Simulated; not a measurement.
# Magnetic state of EuGe3Rh from several starts

A self-consistent run ends on one state, which hangs on the start. Several orders of EuGe3Rh are therefore started and their energies compared.

Program: an electronic-structure code. Level of theory: LDA with U = 6 eV on Eu f; plane-wave spin-polarised DFT, collinear, default PAW files, self-consistent single point. Results are calculated unless marked as measured.

Most raw output is cut from this account.

In doubt: couplings from runs with rigid moments are approximate, which bears on exchange couplings and what follows from them.

## (1) The structure

It takes space group I4mm (No. 107, tetragonal). Conventional cell: a = 4.410 Å, b = 4.410 Å, c = 10.070 Å, α = 90.00°, β = 90.00°, γ = 90.00°. Eu has 12 Ge at 3.23 to 3.41 Å and 5 Rh at 3.48 to 3.49 Å nearest. Ge has 2 Rh at 2.44 Å and 6 Ge at 2.72 to 3.12 Å and 4 Eu at 3.29 to 3.41 Å nearest. Ge has 1 Rh at 2.39 Å and 4 Ge at 2.72 Å and 4 Eu at 3.23 Å nearest. Nearest to Rh lie 5 Ge at 2.39 to 2.44 Å and 5 Eu at 3.48 to 3.49 Å. Farther neighbours are not listed.

As a file:

```cif
data_structure
_symmetry_space_group_name_H-M 'I4mm'
_symmetry_Int_Tables_number 107
_cell_length_a 4.4098
_cell_length_b 4.4098
_cell_length_c 10.0700
_cell_angle_alpha 90.000
_cell_angle_beta 90.000
_cell_angle_gamma 90.000
_cell_volume 195.83
loop_
_atom_site_label
_atom_site_type_symbol
_atom_site_symmetry_multiplicity
_atom_site_Wyckoff_symbol
_atom_site_fract_x
_atom_site_fract_y
_atom_site_fract_z
_atom_site_occupancy
Eu1 Eu 2 a 0.00000 0.00000 0.00196 1
Ge1 Ge 4 b 0.50000 0.00000 0.24427 1
Ge2 Ge 2 a 0.50000 0.50000 0.08654 1
Rh1 Rh 2 a 0.00000 0.00000 0.34877 1
```

## (2) Start 1: ferro +

The density is converged from the given moments; the state reached depends on that start.

All moments start parallel, the simplest order.

input.yaml

```yaml
crystal:
  lattice:
    - [-2.20491697, 2.20491697, 5.03500191]
    - [2.20491697, -2.20491697, 5.03500191]
    - [2.20491697, 2.20491697, -5.03500191]
  atoms:
    - { symbol: Eu, position: [0.00195683, 0.00195683, 0.0], spin: 7.0 }
    - { symbol: Ge, position: [0.24426867, 0.74426867, 0.5] }
    - { symbol: Ge, position: [0.74426867, 0.24426867, 0.5] }
    - { symbol: Ge, position: [0.58653914, 0.58653914, 0.0] }
    - { symbol: Rh, position: [0.3487667, 0.3487667, 0.0] }
magnetization:
  spin_polarized: true
kpoints:
  mp_grid: { grid: [12, 12, 12] }
hamiltonian:
  xc: lda
  hubbard:
    sites: [{ species: Eu, l: f, u_eff: 6.0 }]
    projectors: ortho-atomic
scf:
  occupations: { method: fermi_dirac, width: 0.1 }
  lower_state_search: "off"
checkpoint:
  write: ground.run
  compress: false
  write_wavefunctions: false
  write_every: 100000
```

Started as:

```
$ dft run input.yaml --threads 4 --pin off --max-ram 8192MiB --backend cpu --events-out ev --progress --plain --runs-dir out
```

Run time: 85 s. Hardware: 4 threads of Arm Neoverse V1, shared host; peak memory 1.5 GiB.

Site moment by atom:

```tsv
atom	site moment (μB)
Eu1	6.89
Ge2	-0.01
Ge3	-0.01
Ge4	-0.01
Rh5	-0.02
```

The run ends ferromagnetic, with moments up to 6.89 μB.

## (3) Order 2, typed as antiferro q=(0,0,1/2) +−

Wavevectors q are in fractions of the reciprocal vectors of the first cell as typed.

Opposed moments come next; the k mesh has the same density, so that energies compare.

This order needs a doubled cell of 10 atoms.

input.yaml, the sections that differ from step 2:

```yaml
crystal:
  lattice:
    - [-2.20491697, 2.20491697, 5.03500191]
    - [2.20491697, -2.20491697, 5.03500191]
    - [4.40983394, 4.40983394, -10.07000382]
  atoms:
    - { symbol: Eu, position: [0.00195683, 0.00195683, 0.0], spin: 7.0 }
    - { symbol: Eu, position: [0.00195683, 0.00195683, 0.5], spin: -7.0 }
    - { symbol: Ge, position: [0.24426867, 0.74426867, 0.25] }
    - { symbol: Ge, position: [0.24426867, 0.74426867, 0.75] }
    - { symbol: Ge, position: [0.74426867, 0.24426867, 0.25] }
    - { symbol: Ge, position: [0.74426867, 0.24426867, 0.75] }
    - { symbol: Ge, position: [0.58653914, 0.58653914, 0.0] }
    - { symbol: Ge, position: [0.58653914, 0.58653914, 0.5] }
    - { symbol: Rh, position: [0.3487667, 0.3487667, 0.0] }
    - { symbol: Rh, position: [0.3487667, 0.3487667, 0.5] }
kpoints:
  mp_grid: { grid: [12, 12, 6] }
# magnetization, hamiltonian, scf, checkpoint: as in step 2
```

Wall time 2.7 min (4 threads); peak memory 4 GiB; 11 min of CPU time.

Site moment by atom:

```tsv
atom	site moment (μB)
Eu1	6.90
Eu2	-6.90
Ge3	0.00
Ge4	0.00
Ge5	0.00
Ge6	0.00
Ge7	0.00
Ge8	0.00
Rh9	-0.01
Rh10	0.01
```

The run ends antiferromagnetic, with moments up to 6.90 μB, 0.363 meV an atom below the first run in free energy.

## (4) Start 3: antiferro q=(1/2,1/2,1/2) +−

This order needs a doubled cell of 10 atoms.

This run holds the same structure in another cell (a 5.922 → 11.845 Å, b 5.922 → 10.070 Å, c 11.845 → 4.410 Å, α 136.3 → 90.0°, β 136.3 → 68.1°, γ 63.5 → 31.8°).

input.yaml, the sections that differ from step 3:

```yaml
crystal:
  lattice:
    - [-4.40983394, 4.40983394, 10.07000382]
    - [0.0, 0.0, 10.07000382]
    - [0.0, 4.40983394, 0.0]
  atoms:
    - { symbol: Eu, position: [0.0, 0.00195683, 0.0], spin: 7.0 }
    - { symbol: Eu, position: [0.5, 0.00195683, 0.0], spin: -7.0 }
    - { symbol: Ge, position: [0.5, 0.74426867, 0.5] }
    - { symbol: Ge, position: [0.0, 0.74426867, 0.5] }
    - { symbol: Ge, position: [0.0, 0.24426867, 0.5] }
    - { symbol: Ge, position: [0.5, 0.24426867, 0.5] }
    - { symbol: Ge, position: [0.0, 0.58653914, 0.0] }
    - { symbol: Ge, position: [0.5, 0.58653914, 0.0] }
    - { symbol: Rh, position: [0.0, 0.3487667, 0.0] }
    - { symbol: Rh, position: [0.5, 0.3487667, 0.0] }
kpoints:
  mp_grid: { grid: [6, 12, 12] }
# magnetization, hamiltonian, scf, checkpoint: as in step 3
```

Elapsed: 1.9 min, on 4 threads; peak memory 2.8 GiB.

Site moment by atom:

```tsv
atom	site moment (μB)
Eu1	6.90
Eu2	-6.90
Ge3	-0.01
Ge4	0.01
Ge5	-0.01
Ge6	0.01
Ge7	0.00
Ge8	0.00
Rh9	0.00
Rh10	0.00
```

The run ends antiferromagnetic, with moments up to 6.90 μB, 0.482 meV an atom below the first run in free energy.

## (5) Order 4, typed as antiferro q=(0,1/2,0) +−

The cell is doubled to 10 atoms to hold this order.

This run holds the same structure in another cell (a 11.845 → 5.922 Å, b 10.070 → 11.845 Å, c 4.410 → 5.922 Å, α 90.0 → 136.3°, β 68.1 → 136.3°, γ 31.8 → 63.5°).

input.yaml, the sections that differ from step 4:

```yaml
crystal:
  lattice:
    - [-2.20491697, 2.20491697, 5.03500191]
    - [4.40983394, -4.40983394, 10.07000382]
    - [2.20491697, 2.20491697, -5.03500191]
  atoms:
    - { symbol: Eu, position: [0.00195683, 0.000978415, 0.0], spin: 7.0 }
    - { symbol: Eu, position: [0.00195683, 0.500978415, 0.0], spin: -7.0 }
    - { symbol: Ge, position: [0.24426867, 0.372134335, 0.5] }
    - { symbol: Ge, position: [0.24426867, 0.872134335, 0.5] }
    - { symbol: Ge, position: [0.74426867, 0.122134335, 0.5] }
    - { symbol: Ge, position: [0.74426867, 0.622134335, 0.5] }
    - { symbol: Ge, position: [0.58653914, 0.29326957, 0.0] }
    - { symbol: Ge, position: [0.58653914, 0.79326957, 0.0] }
    - { symbol: Rh, position: [0.3487667, 0.17438335, 0.0] }
    - { symbol: Rh, position: [0.3487667, 0.67438335, 0.0] }
kpoints:
  mp_grid: { grid: [12, 6, 12] }
# magnetization, hamiltonian, scf, checkpoint: as in step 4
```

Elapsed: 4.7 min, on 4 threads; peak memory 6 GiB; 19 min of CPU time.

The run ends antiferromagnetic, with moments up to 6.90 μB, 0.418 meV an atom below the first run in free energy.

## (6) Ranking

Lowest of the starts tried; no proof of the ground state. Ranking, by row:

```tsv
typed order	final state	order kept	energy over the lowest (meV an atom)	energy (meV a magnetic atom)	largest moment (μB)	net moment (μB a cell)	atoms
antiferro q=(1/2,1/2,1/2) +-	antiferromagnetic	yes	0	0	6.896	0	10
antiferro q=(0,1/2,0) +-	antiferromagnetic	yes	0.063	0.317	6.897	0	10
antiferro q=(0,0,1/2) +-	antiferromagnetic	yes	0.119	0.595	6.898	0	10
ferro +	ferromagnetic	yes	0.482	2.409	6.892	6.984	5
```

## (7) Check by the couplings

Couplings from a run on the lowest state (rigid moments), for some of the shells:

```tsv
pair	distance (Å)	mean J (meV)	range within the shell (meV)
Eu–Eu	4.41	-0.0119	0
Eu–Eu	5.92	-0.0540	0
Eu–Eu	6.24	-0.0840	0
Eu–Eu	8.60	-0.0461	0
Eu–Eu	8.82	0.0105	0
Eu–Eu	9.86	-0.0108	0
Eu–Eu	10.07	0.0289	0
Eu–Eu	10.62	-0.0125	0
```

With E = −Σ J e·e over ordered pairs, summed pair by pair out to 10.99 Å, the orders cost (meV a magnetic atom):

```tsv
typed order	self-consistent	from the couplings
antiferro q=(1/2,1/2,1/2) +-	0.0	0.0
antiferro q=(0,1/2,0) +-	0.3	0.5
antiferro q=(0,0,1/2) +-	0.6	0.8
ferro +	2.4	2.5
```

## (8) Outcome

```
lowest state found                : antiferromagnetic (typed antiferro q=(1/2,1/2,1/2) +−)
largest site moment in that state : 6.90 μB
net moment a cell in that state   : 0 μB
next state                        : antiferromagnetic, 0.317 meV a magnetic atom higher
```

What this shows: Of the runs that finished, the antiferromagnetic state from the start «antiferro q=(1/2,1/2,1/2) +−» lies lowest, with moments up to 6.90 μB, 0.32 meV a magnetic atom below the next, another antiferromagnetic state. The two lowest states lie so close that the mesh, the functional or spin–orbit coupling could swap them. The moments on Eu change by no more than 1 % between the orders, so they keep their size. The couplings rank the orders as the self-consistent runs do; the largest miss is 0.222 meV, on an order at 0.595 meV. These are free energies at a smearing of 0.1 eV.

To bear in mind: Only free energies at a smearing of 0.1 eV are compared; with states at the Fermi level the differences shift at zero width. Only the starts of this study were tried, which is no proof of the ground state: further patterns and wavevectors are not in the ranking. The cell is a computed entry of a database, at its computed volume; whether it is the phase that this substance takes at low temperature was not checked, so the results belong to this structure alone. The program's own search for lower states was off in the run that this rests on. The 4f shell is half filled, so it carries no orbital moment to first order.

[Logs and program files are shortened in this print: banners, set-up blocks, solver, clock and traceback lines can be left out without a mark of their own.]

[Logs are printed without paths, hosts, clocks, repeated set-up lines and the standing remarks that a program may print on its own settings, such as how far it seeks lower states.]

[Hosts, paths, dates, database ids (printed as entryN), source tags and the programs' standing remarks are cut or masked in the printed files.]

[Where a cell is said to come from a database of computed structures, the database is the Materials Project.]
